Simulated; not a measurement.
# BaTe (Pm-3m): heat capacity C_V against temperature, fitted and tested on a withheld row

System: BaTe (Pm-3m), 1 Ba and 1 Te in the cell. Cell as run: a = 4.115, b = 4.115, c = 4.115 Å, angles 90.0, 90.0, 90.0°, 2 atoms. From the study “Lattice dynamics of BaTe (Pm-3m)”.

Method: DFT LDA, scalar-relativistic, plane waves, PAW; PAW set soft_1. Settings shared by all rows: cutoff 420 eV, 16×16×16 k-mesh, 4×4×4 q-mesh, fixed occupations, PAW set soft 1. The program's warnings: metallic iterate. Without the field, the optical modes at Γ form one degenerate level at 76 cm⁻¹. With the macroscopic field of the longitudinal modes the top of the zone-centre spectrum lies at 131 cm⁻¹, against 76 cm⁻¹ without it. Spin-orbit coupling is left out, which can matter for the heavy elements here. These are harmonic frequencies at zero temperature: anharmonic shifts, linewidths and thermal expansion are left out.

Harmonic thermodynamic functions per atom, from the density of states. Interpolated from a 4×4×4 q mesh.

Results; the value marked ? is withheld:

| temperature (K) | heat capacity C_V (J/mol-atom/K) |
| --- | --- |
| 0 | 0.00 |
| 50 | 17.09 |
| 100 | 22.51 |
| 200 | ? |
| 300 | 24.65 |
| 400 | 24.78 |
| 500 | 24.84 |
| 600 | 24.87 |
| 700 | 24.89 |
| 800 | 24.90 |
| 900 | 24.91 |
| 1000 | 24.91 |

What heat capacity C_V should the row at temperature = 200 K hold? Fit a suitable law to the other rows.

**Law.** At high temperature the harmonic heat capacity approaches 3R as C_V = 3R (1 − Θ²/20T² + b/T⁴), a parabola in 1/T², with Θ the second-moment Debye temperature. Only rows above 0.85 × 3R are used. In symbols, C_V = c0 + c1 w + c2 w², w = 10⁴/T², with heat capacity C_V in J/mol-atom/K.

**Fit.** Least squares on 9 rows gives c0 = 24.9417, c1 = -2.6259 and c2 = 0.19424.

| temperature (K) | w | computed | fit | computed − fit |
| --- | --- | --- | --- | --- |
| 100 | 1 | 22.51 | 22.510 | 0.000 |
| 300 | 0.11111 | 24.65 | 24.652 | -0.002 |
| 400 | 0.0625 | 24.78 | 24.778 | 0.002 |
| 500 | 0.04 | 24.84 | 24.837 | 0.003 |
| 600 | 0.027778 | 24.87 | 24.869 | 0.001 |
| 700 | 0.020408 | 24.89 | 24.888 | 0.002 |
| 800 | 0.015625 | 24.90 | 24.901 | -0.001 |
| 900 | 0.012346 | 24.91 | 24.909 | 0.001 |
| 1000 | 0.01 | 24.91 | 24.915 | -0.005 |

The intercept, 24.94, stands against 3R = 24.94 J/(mol K). From the linear term, Θ = √(−20 × 10⁴ c1 / c0) = 145 K.

**Prediction.** At temperature = 200 K, w = 0.25, so the law predicts 24.297 J/mol-atom/K. The computed value is 24.29 J/mol-atom/K, within one unit of its last digit of the prediction. The row lies between fitted rows, so this is an interpolation. The miss is of the size of the rounding of the printed values.

The run (DFPT phonons, LDA, BaTe, 2 atoms, k-mesh 16×16×16, cutoff 420 eV, q-mesh 4×4×4) took 14 min on 4 threads of Arm Neoverse V2, shared host.

[Hosts, paths, dates, database ids (printed as entryN), source tags and the programs' standing remarks are cut or masked in the printed files.]
